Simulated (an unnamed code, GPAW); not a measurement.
# MoSeS (model structure): second-harmonic generation and kin

Wanted: χ(2) of MoSeS (model structure) below and across the gap. The structure is a model built here, which may or may not match a known phase. The cell is first relaxed with the unnamed code.

Program: GPAW 26.7.0. Level of theory: DFT, LDA, plane-wave PAW (GPAW data sets), scalar-relativistic, independent-particle second-harmonic generation. Results are calculated unless marked as measured.

Report form: the programs' logs are mostly left out.

### Step 1. The starting structure

The cell holds 3 atoms: 1 Mo, 1 Se and 1 S. Cell: a = 3.277 Å, b = 3.277 Å, c = 30.191 Å, α = 90.0°, β = 90.0°, γ = 60.0°. The S of the upper face replaced by Se in a single layer of MoS2. Vacuum lies along c. The height across the vacuum is the one that the program set for its solve, not the one typed.

### Step 2. Relaxation

The structure was built or cut out here, so it is relaxed before any spectrum is computed.

This step: DFT, LDA, plane-wave PAW, default files, scalar-relativistic, relaxation (unnamed code).

File input.yaml:

```yaml
crystal:
  lattice:
    - [3.2771978011, 0.0, 0.0]
    - [1.6385989006, 2.838136549, 0.0]
    - [0.0, 0.0, 19.08115]
  atoms:
    - { symbol: Mo, position: [0.6666666667, 0.6666666667, 0.50016713] }
    - { symbol: Se, position: [0.0, 0.0, 0.58373247] }
    - { symbol: S, position: [0.0, 0.0, 0.41626753] }
  periodic: [true, true, false]
kpoints:
  mp_grid: { grid: [8, 8, 1] }
scf:
  occupations: { method: fermi_dirac, width: 0.05 }
hamiltonian:
  xc: lda
output:
  forces: true
  stress: true
  write_density: true
  write_potential: true
  elf: true
  volumetric_format: npy
relax:
  f_tol: 0.02
  max_steps: 50
  cell: {}
```

The run is started by

```
$ dft run input.yaml --threads 1 --pin off --max-ram 4096MiB --backend cpu --events-out ev --progress --plain --runs-dir out
```

Elapsed: 23 s, on 1 thread of Intel Xeon Platinum 8488C (Sapphire Rapids), shared host; peak memory 0.5 GiB.

With the open boundary the program solves in a cell lengthened to 30.2 Å along the normal; volumes below are of that cell.

Relaxation path:

| step | energy less that of the first step (eV) | largest force component (eV/Å) | volume (Å³) |
| --- | --- | --- | --- |
| 1 | 0.0000 | 2.3933 | 280.81 |
| 2 | -0.1684 | 1.1583 | 261.09 |
| 3 | -0.1955 | 0.0688 | 265.37 |
| 4 | -0.1959 | 0.0044 | 264.68 |
| 5* | -0.1955 | 0.0046 | 264.68 |

Relaxation steps marked * repeat the geometry before them on a plane-wave basis chosen anew for their cell, so energy and pressure can jump there.

The run keeps the 6 symmetry operations that it works with, so distortions that break them were not tested.

| cell as run | before | after | change |
| --- | --- | --- | --- |
| a (Å) | 3.277 | 3.182 | -2.9 % |
| b (Å) | 3.277 | 3.182 | -2.9 % |

The atoms that moved most (Å, along periodic axes as changes of fractional coordinates times the final cell, across vacuum about the mean position):

| atom | dx | dy | dz | length |
| --- | --- | --- | --- | --- |
| Mo1 | 0.000 | 0.000 | -0.059 | 0.059 |
| Se2 | 0.000 | 0.000 | 0.036 | 0.036 |
| S3 | 0.000 | 0.000 | 0.023 | 0.023 |

The relaxed structure:

```xyz
3
Lattice="3.1817 0.0000 0.0000 1.5908 2.7554 0.0000 0.0000 0.0000 30.1908" Properties=species:S:1:pos:R:3
Mo    3.1817    1.8369    9.4845
Se    0.0000    0.0000   11.1743
S     0.0000    0.0000    7.9660
```

The relaxation ends with a largest force component of 0.0046 eV/Å.

### Step 3. Ground state

First the ground state: is it a metal or has it a gap?

This step: DFT, LDA, plane-wave PAW (GPAW data sets), scalar-relativistic, ground state (GPAW 26.7.0).

The cell differs from the one that the last finished run ended in (c 30.191 → 19.081 Å).

File gs.py:

```python
from ase import Atoms
from ase.dft.bandgap import bandgap
from gpaw import GPAW, PW, FermiDirac

atoms = Atoms(['Mo', 'Se', 'S'],
              cell=[[3.181672250579, 0.000000000000, 0.000000000000],
                    [1.590836125290, 2.755408995518, 0.000000000000],
                    [0.000000000000, 0.000000000000, 19.081150000000]],
              scaled_positions=[[0.666666666667, 0.666666666667, 0.495511252500],
                                [1.000000000000, 1.000000000000, 0.584070136700],
                                [1.000000000000, 1.000000000000, 0.415929863300]],
              pbc=[True, True, False])
atoms.calc = GPAW(mode=PW(500), xc='LDA', kpts={'size': (8, 8, 1), 'gamma': True},
                  occupations=FermiDirac(0.05), maxiter=150, txt='gs.txt')
print('energy (eV)', atoms.get_potential_energy())
print('Fermi level (eV)', atoms.calc.get_fermi_level())
print('valence electrons', atoms.calc.get_number_of_electrons())
print('gap (eV)', bandgap(atoms.calc, output=None)[0])
print('direct gap (eV)', bandgap(atoms.calc, direct=True, output=None)[0])
atoms.calc.write('gs.gpw')
```

The run is started by

```
$ OMP_NUM_THREADS=1 python gs.py
```

Read-outs, printed or worked out from the files:

- energy: -23.80 eV
- Fermi energy: -0.4968 eV
- gap on the k-mesh: 1.946 eV
- direct gap on the mesh: 1.999 eV
- electrons: 26

There is a gap, 1.95 eV on this mesh (points off the mesh can give less).

### Step 4. Momentum matrix elements

Second-order sums need momentum matrix elements between all pairs of bands on a mesh that isn't folded by the point group.

This step: DFT, LDA, plane-wave PAW (GPAW data sets), scalar-relativistic, bands at fixed density, momentum matrix elements (GPAW 26.7.0).

File nlo.py:

```python
from ase.dft.bandgap import bandgap
from gpaw import GPAW, FermiDirac
from gpaw.nlopt.matrixel import make_nlodata

calc = GPAW('gs.gpw').fixed_density(kpts={'size': (24, 24, 1), 'gamma': True}, nbands=32, convergence={'bands': 26},
                                    occupations=FermiDirac(0.001), symmetry={'point_group': False, 'time_reversal': True}, txt='nlo.txt')
print('gap (eV)', bandgap(calc, output=None)[0])
print('direct gap (eV)', bandgap(calc, direct=True, output=None)[0])
print('top band over the Fermi level (eV)', min(calc.get_eigenvalues(kpt=k)[25] for k in range(len(calc.get_ibz_k_points()))) - calc.get_fermi_level())
calc.write('nlo.gpw', mode='all')
make_nlodata('nlo.gpw', ni=0, nf=26).write('mml.npz')
```

The run is started by

```
$ OMP_NUM_THREADS=1 python nlo.py
```

This step gave:

- direct gap on the mesh: 1.737 eV

### Step 5. Second-harmonic generation

χ(2) couples two photons to one and vanishes in a crystal with a centre of inversion.

This step: DFT, LDA, plane-wave PAW (GPAW data sets), scalar-relativistic, independent-particle second-harmonic generation (GPAW 26.7.0).

File shg.py:

```python
import numpy as np
from gpaw.mpi import world
from gpaw.nlopt.basic import NLOData
from gpaw.nlopt.shg import get_shg

nlodata = NLOData.load('mml.npz', comm=world)
w = np.linspace(0.05, 6, 121)
for pol in ['xxy', 'xxz', 'zxx', 'zzz']:
    x = get_shg(nlodata, freqs=w, eta=0.05, pol=pol, eshift=0, gauge='lg', out_name=f'shg_{pol}.npy')
    np.savetxt(f'shg_{pol}.txt', np.c_[w, x[1].real * 1e12, x[1].imag * 1e12], fmt='%.5g', header='eV, Re and Im chi(2) in pm/V')
```

The run is started by

```
$ OMP_NUM_THREADS=1 python shg.py
```

Numbers from this step:

```
largest chi(2) component at low energy : 103.3 nm pm/V
largest chi(2) at a resonance          : 872.8 nm pm/V
```

The |χ(2)(−2ω;ω,ω)| by pump photon energy; values in nm pm/V:

| pump photon energy (eV) | xxy | xxz | zxx | zzz |
| --- | --- | --- | --- | --- |
| 0.5 | 143 | 5.62 | 17.7 | 5.83 |
| 1.0 | 359 | 17.7 | 22.3 | 7.86 |
| 1.5 | 511 | 47.3 | 80.3 | 44.7 |
| 2.0 | 606 | 60.2 | 142 | 39.5 |
| 2.5 | 820 | 111 | 293 | 57.0 |
| 3.0 | 293 | 182 | 50.8 | 121 |
| 3.5 | 222 | 73.5 | 149 | 70.3 |
| 4.0 | 67.8 | 95.5 | 36.6 | 22.9 |
| 4.5 | 55.9 | 91.8 | 49.7 | 105 |
| 5.0 | 36.4 | 99.8 | 151 | 111 |
| 5.5 | 73.1 | 102 | 68.1 | 34.4 |
| 6.0 | 34.3 | 84.5 | 32.3 | 5.39 |

### Step 6. Shift current

Without inversion, absorption moves charge within the cell, which gives a direct current under uniform light.

This step: DFT, LDA, plane-wave PAW (GPAW data sets), scalar-relativistic, independent-particle shift current (GPAW 26.7.0).

File shift.py:

```python
import numpy as np
from gpaw.mpi import world
from gpaw.nlopt.basic import NLOData
from gpaw.nlopt.shift import get_shift

nlodata = NLOData.load('mml.npz', comm=world)
w = np.linspace(0.0, 8, 121)
for pol in ['xxy', 'xxz', 'zxx', 'zzz']:
    x = get_shift(nlodata, freqs=w, eta=0.1, pol=pol, eshift=0, Etol=0.01, out_name=f'shift_{pol}.npy')
    np.savetxt(f'shift_{pol}.txt', np.c_[w, x[1].real * 1e6], fmt='%.5g', header='eV, sigma in uA/V^2')
```

The run is started by

```
$ OMP_NUM_THREADS=1 python shift.py
```

Read-outs, printed or worked out from the files:

- largest shift conductivity in size: 174.7 nm uA/V²

Shift-current conductivity against photon energy; values in nm uA/V²:

| photon energy (eV) | xxy | xxz | zxx | zzz |
| --- | --- | --- | --- | --- |
| 0.0 | 0 | 0 | 0 | 0 |
| 0.5 | 0.290 | -7.4e-4 | 0.0124 | -1.3e-4 |
| 1.0 | 0.751 | -0.00702 | 0.0300 | -5.9e-4 |
| 1.5 | 2.31 | -0.0654 | 0.0422 | -0.00335 |
| 2.0 | 11.3 | -0.625 | 0.0617 | -0.0579 |
| 2.5 | 31.4 | -0.387 | 6.98 | -0.151 |
| 3.0 | 157 | 2.09 | 3.27 | 1.72 |
| 3.5 | 14.8 | -3.26 | -0.467 | -0.729 |
| 4.0 | 13.1 | 2.68 | -6.41 | -1.86 |
| 4.5 | 5.90 | 11.1 | -3.55 | -2.97 |
| 5.0 | -4.82 | 2.35 | -0.790 | 3.49 |
| 5.5 | -6.70 | 8.84 | 0.730 | -2.82 |
| 6.0 | -4.72 | 9.15 | 2.09 | -1.89 |
| 6.5 | 1.97 | 0.744 | 1.55 | 1.80 |
| 7.0 | 4.82 | -2.37 | 1.04 | 1.15 |
| 7.5 | -1.38 | 0.417 | 1.93 | 3.30 |
| 8.0 | 0.412 | 3.79 | 1.28 | 0.399 |

### Step 7. Scissors in SHG of 1 eV

A scissors shift moves all empty bands up rigidly, as a cheap stand-in for the quasiparticle correction.

This step: DFT, LDA, plane-wave PAW (GPAW data sets), scalar-relativistic, independent-particle second-harmonic generation (GPAW 26.7.0).

File shg.py:

```python
import numpy as np
from gpaw.mpi import world
from gpaw.nlopt.basic import NLOData
from gpaw.nlopt.shg import get_shg

nlodata = NLOData.load('mml.npz', comm=world)
w = np.linspace(0.05, 6, 121)
for pol in ['xxy', 'xxz']:
    x = get_shg(nlodata, freqs=w, eta=0.2, pol=pol, eshift=1, gauge='lg', out_name=f'shg_{pol}.npy')
    np.savetxt(f'shg_{pol}.txt', np.c_[w, x[1].real * 1e12, x[1].imag * 1e12], fmt='%.5g', header='eV, Re and Im chi(2) in pm/V')
```

The run is started by

```
$ OMP_NUM_THREADS=1 python shg.py
```

Read-outs, printed or worked out from the files:

```
largest chi(2) component at low energy : 43.50 nm pm/V
largest chi(2) at a resonance          : 289.7 nm pm/V
```

Table of |χ(2)(−2ω;ω,ω)| by pump photon energy; values in nm pm/V:

| pump photon energy (eV) | xxy | xxz |
| --- | --- | --- |
| 0.25 | 45.0 | 1.81 |
| 0.50 | 50.4 | 2.01 |
| 0.75 | 61.5 | 2.40 |
| 1.00 | 84.0 | 3.13 |
| 1.25 | 132 | 4.40 |
| 1.50 | 184 | 2.71 |
| 1.75 | 230 | 7.91 |
| 2.00 | 224 | 21.4 |
| 2.25 | 248 | 34.3 |
| 2.50 | 289 | 36.0 |
| 2.75 | 277 | 33.5 |
| 3.00 | 251 | 23.0 |
| 3.25 | 266 | 11.0 |
| 3.50 | 242 | 39.8 |
| 3.75 | 196 | 40.8 |
| 4.00 | 129 | 36.8 |
| 4.25 | 85.0 | 38.5 |
| 4.50 | 70.4 | 47.9 |
| 4.75 | 72.3 | 49.5 |
| 5.00 | 67.4 | 39.1 |
| 5.25 | 67.1 | 41.9 |
| 5.50 | 52.8 | 40.5 |
| 5.75 | 18.7 | 27.5 |
| 6.00 | 21.0 | 9.02 |

The low-energy χ(2) xxy goes from 103 to 43.5 nm pm/V.

### Step 8. Summary of results

| Property | Result |
| --- | --- |
| largest chi(2) component at low energy (second-harmonic generation, xxy) | 103 nm pm/V |
| largest shift conductivity in size (shift current) | 175 nm uA/V² |
| largest chi(2) component at low energy (scissors in SHG of 1 eV, xxy) | 43.5 nm pm/V |

What this shows: χ(2) at low energy, read on the largest component that both runs hold, moves in “scissors in SHG of 1 eV” (-58 %). The largest component at low energy is 103 nm pm/V; the highest resonance of the components run reaches 873 nm pm/V on the program's fine grid, a height that hangs on mesh and broadening. Heights and fine structure depend on the k-mesh and the broadening typed. These are independent-particle sums without local fields or excitons; the scissors shift is typed, and χ(2) falls as the gap grows. The scripts print values over the cell's volume; the tables give them times the cell height, 1.91 nm.

[Machine, clock and banner lines and Python warnings are left out of the logs.]

[Logs are printed without paths, hosts, clocks, repeated set-up lines and the standing remarks that a program may print on its own settings, such as how far it seeks lower states.]

[Hosts, paths, dates, database ids (printed as entryN), source tags and the programs' standing remarks are cut or masked in the printed files.]
